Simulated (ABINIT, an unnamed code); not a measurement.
# A GW chain in ABINIT: Ba2H6Ru (Fm-3m), part 3 of 3

How does a plane-wave GW calculation on Ba2H6Ru (Fm-3m) run from the first input to the gap?

ABINIT 10.8.3; LDA and many-body steps on it, plane waves. Known limits of the many-body steps: not at the basis limit; no spin polarisation; d states lean on the start; no spin-orbit coupling; coarse k mesh.

So far. Step 4 (Empty states on the mesh, 2×2×2 mesh, 93 bands): On this mesh the gap is 1.676 eV. Step 5 (Screening, 2×2×2 mesh, 85 bands, screening to 98 eV): Local fields lower ε∞ by 18 %. On a Γ-centred mesh this coarse the value itself is usually too large, while a short band sum pulls it down.

### 6. Self-energy, 2×2×2 mesh, 85 bands, screening to 98 eV

The self-energy is evaluated for the states that the input lists, and the levels follow from it, in one-shot runs by the linearised quasiparticle equation.

This step: G0W0 on LDA, plane waves, norm-conserving pseudopotentials.

run.abi

```
acell 3*1.0 Angstrom
rprim 
  -0.000000000000 4.033653720000 4.033653720000
  4.033653720000 -0.000000000000 4.033653720000
  4.033653720000 4.033653720000 -0.000000000000
ntypat 3
znucl 56 1 44
natom 9
typat 1 1 2 2 2 2 2 2 3
xred 
  0.750000000000 0.750000000000 0.750000000000
  0.250000000000 0.250000000000 0.250000000000
  0.785767060000 0.785767060000 0.214232940000
  0.214232940000 0.785767060000 0.214232940000
  0.785767060000 0.214232940000 0.214232940000
  0.214232940000 0.214232940000 0.785767060000
  0.785767060000 0.214232940000 0.785767060000
  0.214232940000 0.785767060000 0.785767060000
  0.000000000000 0.000000000000 0.000000000000
pp_dirpath "pseudos"
pseudos "Ba.upf, H.upf, Ru.upf"
ecut 40
ngkpt 2 2 2
nshiftk 1
shiftk 0 0 0
kptopt 1
chksymbreak 0
istwfk *1
occopt 1
irdwfk 1
optdriver 4
nband 85
gwcalctyp 0
ecutsigx 40
symsigma 1
nkptgw 2
kptgw 
  0.0000000000 0.0000000000 0.0000000000
  0.5000000000 0.5000000000 0.0000000000
bdgw 
  19 23
  20 23
ecuteps 3.6
irdscr 1
ppmodel 1
indata_prefix "in"
outdata_prefix "out"
tmpdata_prefix "tmp"
```

Started as:

```sh
$ OMP_NUM_THREADS=1 mpirun -n 4 abinit run.abi > log
```

Numbers of over 12 decimals in the logs are rounded to 6 here.

The program printed:

```text
.Version 10.8.3 of ABINIT. v10.8.2 released Aug 2026.

 Symmetries : space group Fm -3 m (#225); Bravais cF (face-center cubic)
[... echo of the input left out ...]
== DATASET  1 ==================================================================
-   mpi_nproc: 4, omp_nthreads: 1 (-1 if OMP is not activated)

--- !DatasetInfo
iteration_state: {dtset: 1, }
dimensions: {natom: 9, nkpt: 3, mband: 85, nsppol: 1, nspinor: 1, nspden: 1, mpw: 10777, }
cutoff_energies: {ecut:  40.0, pawecutdg:  -1.0, }
electrons: {nelect:   4.20000000E+01, charge:   0.00000000E+00, occopt:   1.00000000E+00, tsmear:   1.00000000E-02, }

 SIGMA: Calculation of the GW corrections

 Based on a program developped by R.W. Godby, V. Olevano, G. Onida, and L. Reining.
 Incorporated in ABINIT by V. Olevano, G.-M. Rignanese, and M. Torrent.
.Using double precision arithmetic ; gwpc =  8

[... cell and pseudopotentials left out ...]
--------------------------------------------------------------------------------

 ==== K-mesh for the wavefunctions ====
 Number of points in the irreducible wedge :     3
[... list of points left out ...]
 Together with 48 symmetry operations and time-reversal symmetry
 yields     8 points in the full Brillouin Zone.

 ==== Q-mesh for screening function ====
 Number of points in the irreducible wedge :     3
[... list of points left out ...]
 Together with 48 symmetry operations and time-reversal symmetry
 yields     8 points in the full Brillouin Zone.

 vcoul_init : cutoff-mode = AUXILIARY_FUNCTION
 q-points for optical limit:   1
     1)      0.000010    0.000020    0.000030
 setmesh: FFT mesh size selected  =    64x   64x   64
          total number of points  =       262144

 Number of electrons calculated from density =   42.0000; Expected =   42.0000
 average of density, n =  0.047416
 r_s =    1.7139
 omega_plasma =   21.0048 [eV]

 === KS Band Gaps ===
  >>>> For spin  1
   Minimum direct gap =   1.9080 [eV], located at k-point      :   0.5000  0.5000  0.0000
   Fundamental gap    =   1.6761 [eV], Top of valence bands at :   0.0000  0.0000  0.0000
                                       Bottom of conduction at :   0.5000  0.5000  0.0000
 SIGMA fundamental parameters:
 PLASMON POLE MODEL  1
 number of plane-waves for SigmaX                10777
 number of plane-waves for SigmaC and W            283
 number of plane-waves for wavefunctions         10777
 number of bands                                    85
 number of independent spin polarizations            1
 number of spinorial components                      1
 number of k-points in IBZ                           3
 number of q-points in IBZ                           3
 number of symmetry operations                      48
 number of k-points in BZ                            8
 number of q-points in BZ                            8
 number of frequencies for dSigma/dE                 9
 frequency step for dSigma/dE [eV]                0.25
 number of omega for Sigma on real axis              0
 max omega for Sigma on real axis  [eV]           0.00
 zcut for avoiding poles [eV]                     0.10

 EPSILON^-1 parameters (SCR file):
 dimension of the eps^-1 matrix on file            283
 dimension of the eps^-1 matrix used               283
 number of plane-waves for wavefunctions         10777
 number of bands                                    85
 number of q-points in IBZ                           3
 number of frequencies                               2
 number of real frequencies                          1
 number of imag frequencies                          1

 matrix elements of self-energy operator (all in [eV])

 Perturbative Calculation

--- !SelfEnergy_ee
iteration_state: {dtset: 1, }
kpoint     : [   0.000,    0.000,    0.000, ]
spin       : 1
KS_gap     :    2.653
QP_gap     :    3.728
Delta_QP_KS:    1.075
data: !SigmaeeData |
     Band     E0 <VxcDFT>   SigX SigC(E0)      Z dSigC/dE  Sig(E)    E-E0       E
       19   4.457 -18.832 -22.132   4.045   0.770  -0.298 -18.258   0.574   5.031
       20   4.457 -18.832 -22.132   4.045   0.770  -0.298 -18.258   0.574   5.031
       21   4.457 -18.832 -22.132   4.045   0.770  -0.298 -18.258   0.574   5.031
       22   7.109 -13.033  -7.764  -3.254   0.818  -0.222 -11.384   1.649   8.758
       23   7.109 -13.033  -7.764  -3.254   0.818  -0.222 -11.384   1.649   8.758

--- !SelfEnergy_ee
iteration_state: {dtset: 1, }
kpoint     : [   0.500,    0.500,    0.000, ]
spin       : 1
KS_gap     :    1.908
QP_gap     :    2.792
Delta_QP_KS:    0.884
data: !SigmaeeData |
     Band     E0 <VxcDFT>   SigX SigC(E0)      Z dSigC/dE  Sig(E)    E-E0       E
       20   4.225 -18.135 -21.382   3.937   0.771  -0.298 -17.603   0.532   4.756
       21   4.225 -18.135 -21.382   3.937   0.771  -0.298 -17.603   0.532   4.756
       22   6.133 -12.695  -8.180  -2.790   0.820  -0.219 -11.279   1.416   7.549
       23   6.782  -9.396  -4.515  -3.290   0.836  -0.195  -8.065   1.331   8.113

== END DATASET(S) ==============================================================
================================================================================

 -outvars: echo values of variables after computation  --------
           etotal      0.0000000000E+00
            nband          85
             nkpt           3
          spgroup         225
 [... the other variables as echoed above ...]

 Calculation completed.
```

Numbers from this step:

* G0W0 gap on the points computed: 2.518 eV
* starting gap on the mesh: 1.676 eV
* k of the valence top: 0, 0, 0
* k of the conduction bottom: 0.5, 0.5, 0
* Z at the valence top: 0.77
* Z at the conduction bottom: 0.82
* least direct G0W0 gap on the computed points: 2.793 eV

The gap on the mesh goes from 1.68 eV to 2.52 eV, a correction of +0.84 eV.

Limits: finite bands, cutoff and mesh; no spin polarisation; d states lean on the start; no spin-orbit coupling; coarse k mesh. v1 is the top filled band, c1 the lowest empty one. Levels before and after the correction, in eV, zero at the valence-band top of each column:

|  | conduction bottom | valence top |
| --- | --- | --- |
| Kohn-Sham | 1.68 | 0.00 |
| G0W0 | 2.52 | 0.00 |

|  | level | energy (eV) |
| --- | --- | --- |
| Kohn-Sham | Γ v3-v1 | 0.000 |
| Kohn-Sham | Γ c1-c2 | 2.653 |
| Kohn-Sham | (0.5 0.5 0) v2-v1 | -0.232 |
| Kohn-Sham | (0.5 0.5 0) c1 | 1.676 |
| Kohn-Sham | (0.5 0.5 0) c2 | 2.325 |
| G0W0 | Γ v3-v1 | 0.000 |
| G0W0 | Γ c1-c2 | 3.727 |
| G0W0 | (0.5 0.5 0) v2-v1 | -0.275 |
| G0W0 | (0.5 0.5 0) c1 | 2.518 |
| G0W0 | (0.5 0.5 0) c2 | 3.082 |

### 8. Results

```json
{
  "LDA gap": "1.68 eV, indirect",
  "G0W0 gap on the mesh": "2.52 eV",
  "GW settings": "2×2×2 mesh, 85 bands, screening to 98 eV, Godby-Needs plasmon pole",
  "known limits": "not at the basis limit; no spin polarisation; d states lean on the start; no spin-orbit coupling; coarse k mesh"
}
```

In words: G0W0 moves the gap on the mesh from 1.68 eV to 2.52 eV (+0.84 eV), with Z of 0.77 and 0.82 at the edges. Local fields lower the RPA ε∞ on this mesh from 5.70 to 4.65; a Γ-centred mesh this coarse tends to raise both, most where the direct gap is narrow, while a short band sum lowers them. Only 2 of the mesh's irreducible points were corrected, so a valley elsewhere could overtake. Bands and cutoff are finite, so the gap is not at the basis limit. The miss can reach some tenths of an eV and take either sign; the mesh is an error of its own. In the G0W0 run levels were corrected at 2 k points alone, so a gap called «on the mesh» is the least over those, and an edge elsewhere would be missed. The 2×2×2 mesh is coarse for this cell, which bears on the long-range parts of exchange and screening. The runs have no spin polarisation. For a closed low-spin shell that is the natural state; where a d or f shell is open it is a constraint, and the gap is then not the crystal's own. With d states at the gap, one-shot GW leans hard on its start. The many-body steps are scalar-relativistic: spin-orbit coupling is not in them.

[Paths, hosts, dates, memory and timing lines, banners, echoed tables and standing remarks are left out of the program output.]

[Logs are printed without paths, hosts, clocks, repeated set-up lines and the standing remarks that a program may print on its own settings, such as how far it seeks lower states.]

[Runs of the session that timed out or met a known fault of the program may be left out.]

[Hosts, paths, dates, database ids (printed as entryN), source tags and the programs' standing remarks are cut or masked in the printed files.]

[G0W0 gaps are taken among the corrected bands and points alone; a level outside them can change the order at an edge.]

[Where the unnamed code stands beside ABINIT at settings called matched, ABINIT's density can come from a denser mesh and the files from another edition; pairs whose starting gaps differed by over 0.03 eV were left out, so agreement reads better than it is.]
